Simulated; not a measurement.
# The antisite B_P in BP (F-43m) at charge +2, part 2 of 2

How does the lattice of BP (F-43m) respond to B_P at charge +2, and which states lie at the filling edge? The model is a cell of 54 host atoms with 1 P taken out and 1 B put in.

Plane-wave PAW DFT, r2SCAN; relaxation and single points of a defect supercell at fixed charge in a uniform background.

So far: The starting structure; Relaxing the atoms, r2SCAN.

**3. Single point on the relaxed structure**

Level of this step: plane-wave PAW DFT, r2SCAN; single point of a charged defect supercell on the structure relaxed with r2SCAN.

This run also reports how far each state near the gap is spread.

The input, qp2.point/input.yaml:

```yaml
crystal:
  checkpoint: "../qp2.relax.run"
  host: checkpoint
total_charge: 2
basis:
  ecutwfc: 500
  xc_grid: 2
hamiltonian:
  xc: r2scan
kpoints:
  mp_grid: { grid: [2, 2, 2], shift: [0.5, 0.5, 0.5] }
scf:
  occupations: { method: fixed }
  max_iter: 60
output:
  forces: true
  eigenvalues: true
  charged_corrections:
    epsilon: 9.31
    static_epsilon: 9.42
    defect_position: [0.25, 0.583333, 0.583333]
  eigenstates: { localisation: true }
  populations: true
checkpoint:
  read: "../qp2.relax.run"
  write: "../qp2.point.run"
  compress: false
  write_wavefunctions: false
  write_every: 100000
```

On the command line:

```
$ dft run input.yaml --threads 4 --pin off --max-ram 7536MiB --backend cpu --events-out ev --progress --plain --runs-dir out
```

Numbers of over 12 decimals in the logs are rounded to 6 here.

What it wrote:

```text
[...]
crystal.checkpoint: the structure is that of <dir>, a `relax` run, at its step 7: its result, under r2scan at a charge of 2 e; 54 atoms read, 0 with a starting moment; crystal.structure_sha256 for this input is
[...]
Crystal: 54 atoms, lattice volume = 630.197 Å³
Basis set: ecut = 500 eV, 16049 PW (Γ), exchange–correlation on 144×144×144 points (8 copies of the dense FFT grid, shifted against one another)
Bands: 160, of which v1, the nominal top of the filled ones, is band 106 counted from 1 (105 counted from 0)
Symmetry: 1 space group operations
[...]
k-points: 4 of 8 (time reversal used)
[...]
SCF iter   1: F=—  HF=-24161.644056 eV  |F-HF|=—  |Δ(HF+E_count)|=         —  Δρ=5.47e-7  dr2=1.76e-9  dr2_τ=6.72e-11  ethr=2.63e-12  ⟨swp⟩=3.0  Hψ=1493  notcnv=0
[...]
SCF iter   2: F=-24161.644056 eV  HF=-24161.644056 eV  |F-HF|=4.44e-10  |Δ(HF+E_count)|=  6.98e-10  Δρ=3.53e-7  dr2=7.07e-10  dr2_τ=8.52e-12  ethr=1.00e-12  ⟨swp⟩=2.0  Hψ=1080  notcnv=0
SCF 1 converged in 2 iterations: F = -24161.644056 eV  dr2 = 7.07e-10
[...]
SCF converged after 2 iterations
Free energy (F): -24161.644056 eV
[...]
Internal energy: -24161.644056 eV  (E = F + TS)
E sigma→0 (E₀):  -24161.644056 eV
Fermi energy:    8.439410 eV
[...]
--- Forces (eV/Å), atoms counted from 1 ---
  atom   1  B     -0.00237814    -0.00149961    -0.00052366
  atom   2  P      0.00771754     0.00445769    -0.00069620
  [... 1 atom left out ...]
  atom   4  P      0.00909342     0.00035438     0.00639068
  [... 1 atom left out ...]
  atom   6  P      0.00539684    -0.00203364     0.00799869
  [... 3 atoms left out ...]
  atom  10  B     -0.00836510    -0.00817873    -0.00899556
  [... 1 atom left out ...]
  atom  12  P     -0.00471629    -0.00243771     0.00053734
  [... 4 atoms left out ...]
  atom  17  B     -0.00367324    -0.00651437    -0.00468817
  [... 4 atoms left out ...]
  atom  22  P      0.00540106    -0.00659461     0.00517852
  [... 5 atoms left out ...]
  atom  28  P     -0.00023590    -0.00220242    -0.00552260
  atom  29  B     -0.00701395     0.00171438    -0.00684896
  [... 3 atoms left out ...]
  atom  33  B     -0.00937541    -0.00422015     0.00191873
  [... 1 atom left out ...]
  atom  35  B      0.01014794     0.01657167     0.01424576
  [... 19 atoms left out ...]
  max |Σ_I F_I| component: 1.17e-3 eV/Å
--- Charged-cell corrections in eV (Makov–Payne, q = +2.000 e, ε = 9.310 of the electrons, 9.420 with the ions) ---
[...]
E_corr1          = +1.042108  (monopole, q²α_M/2εL)
  F Makov-Payne    = n/a  (the rows are of the electrons' constant alone; dft place-levels tells what screens the charge)
[...]
--- Band table (eV) ---
[...]
[... further k-points left out ...]
--- Löwdin populations: 54 sites ---
  site symbol       q [e]
     0      B      3.6501
     1      P      4.1997
  [... 1 atom left out ...]
     3      P      4.2047
  [... 1 atom left out ...]
     5      P      4.2083
  [... 3 atoms left out ...]
     9      B      3.1355
  [... 1 atom left out ...]
    11      P      4.2074
  [... 4 atoms left out ...]
    16      B      3.4925
  [... 4 atoms left out ...]
    21      P      4.2084
  [... 5 atoms left out ...]
    27      P      4.2075
    28      B      3.4925
  [... 3 atoms left out ...]
    32      B      3.4925
  [... 1 atom left out ...]
    34      B      3.4707
  [... 19 atoms left out ...]
  spilling = 0.008163 (of n_electrons = 212.000000)
```

It took 27 s on 4 threads of Arm Neoverse V1, shared host; peak memory 2.5 GiB; 1.8 min of CPU time.

States next to the filling edge at the first k-point, on the run's own zero (eigenstates.tsv). The participation number counts the atoms that a state is spread over, of 54; bands count from 0.

| spin | band | energy (eV) | occupation | participation | largest share on | share |
| --- | --- | --- | --- | --- | --- | --- |
| both | 100 | 7.669 | 2.00 | 38.7 | B35 | 0.06 |
| both | 101 | 7.686 | 2.00 | 42.3 | B11 | 0.04 |
| both | 102 | 7.687 | 2.00 | 42.3 | B27 | 0.04 |
| both | 103 | 8.091 | 2.00 | 33.1 | B10 | 0.09 |
| both | 104 | 8.092 | 2.00 | 33.1 | B10 | 0.09 |
| both | 105 | 8.439 | 2.00 | 17.7 | B35 | 0.15 |
| both | 106 | 9.009 | 0.00 | 38.0 | B10 | 0.07 |
| both | 107 | 9.011 | 0.00 | 38.0 | B10 | 0.07 |
| both | 108 | 10.967 | 0.00 | 52.6 | P34 | 0.02 |
| both | 109 | 10.967 | 0.00 | 52.6 | P18 | 0.02 |
| both | 110 | 10.990 | 0.00 | 52.5 | P24 | 0.02 |

Under r2SCAN at the first k-point of a 2×2×2 shifted mesh, the highest filled state is spread over 18 of 54 atoms, and the lowest empty one, 0.57 eV above it, is spread over 38 of 54 atoms.

Valence electrons by atom (Löwdin), nearest atoms first, with the excess over far atoms of the same element, which can also hold differences between inequivalent host sites (the log counts sites from 0):

```csv
atom,distance from the centre (Å),electrons,excess
B10,0.06,3.135,-0.504
B29,1.84,3.493,-0.147
B17,1.85,3.493,-0.147
B33,1.85,3.492,-0.147
B35,1.89,3.471,-0.169
P4,3.17,4.205,-0.002
P6,3.18,4.208,0.002
P12,3.18,4.207,0.001
```

From the caveats of place-levels on the r2SCAN run of this state at a 2×2×2 shifted mesh, each cut to its opening words:

- charge +2: how wide its charge is, is not read beside other atoms or cores, and a band state would take no correction
- charge +2: a band-filling correction moves a carrier to the host's band edge, which changes its energy by -0.973 eV
- charge +2: its alignment with the host at atomic sites is doubtful: the mean over the far sites moves by -0.1104 eV from their farther parts to their nearer, more than [...]

**4. What came out**

```yaml
charge: +2
total_moment: none, the run has no spin polarisation
energy_gained_in_the_first_finished_relaxation_of_this_state_as_set_up: 1.68 eV, from the randomly displaced start
largest_displacement_from_the_ideal_sites: 0.12 Å
neighbours_of_b10: B 1.83, B 1.83, B 1.83, B 1.95, P 3.13, P 3.13, P 3.13, P 3.18, P 3.18, P 3.18, P 3.18, P 3.18, P 3.18 Å
move_of_b10_off_its_site: 0.06 Å
highest_filled_state_at_the_first_k_point: spread over 18 of 54 atoms
lowest_empty_state_at_the_first_k_point: 0.57 eV above it, spread over 38 of 54 atoms
```

**Reading.** At charge +2 the cell relaxes by 1.68 eV from its start (a figure that depends in part on that start) in its first finished relaxation; after the last one (r2SCAN) atoms stand up to 0.12 Å from the ideal sites; at the first k-point the highest filled state is spread over 18 of 54 atoms and the lowest empty one lies 0.57 eV above it. place-levels (r2SCAN) holds charge +2 at 0 μB (lowest) and 2 μB (0.34 eV over the lowest), and puts (+2/0) at -0.10 eV (with band filling) above the valence top, with a gap of 1.41 eV. The energy fell by 1.683 eV from the randomly displaced start; against the sites as typed, B29 ends farthest off, by 0.12 Å, once the mean shift is taken out. Under r2SCAN at a 2×2×2 shifted mesh, the place-levels run that reads this state adds a band-filling term of -0.97 eV, which it does where it finds carriers beyond a band edge of the host. Keep in mind: r2SCAN makes the gap too small and tends to spread out bound carriers.

[Logs are printed without paths, hosts, clocks, repeated set-up lines and the standing remarks that a program may print on its own settings, such as how far it seeks lower states.]

[Hosts, paths, dates, database ids (printed as entryN), source tags and the programs' standing remarks are cut or masked in the printed files.]

[A defect's name tells the site on which it was built; relaxed atoms can leave that site.]

[For some hosts the program warned that the k-mesh of the response run may be too coarse for force constants and the static dielectric constant; such warnings are not shown here.]
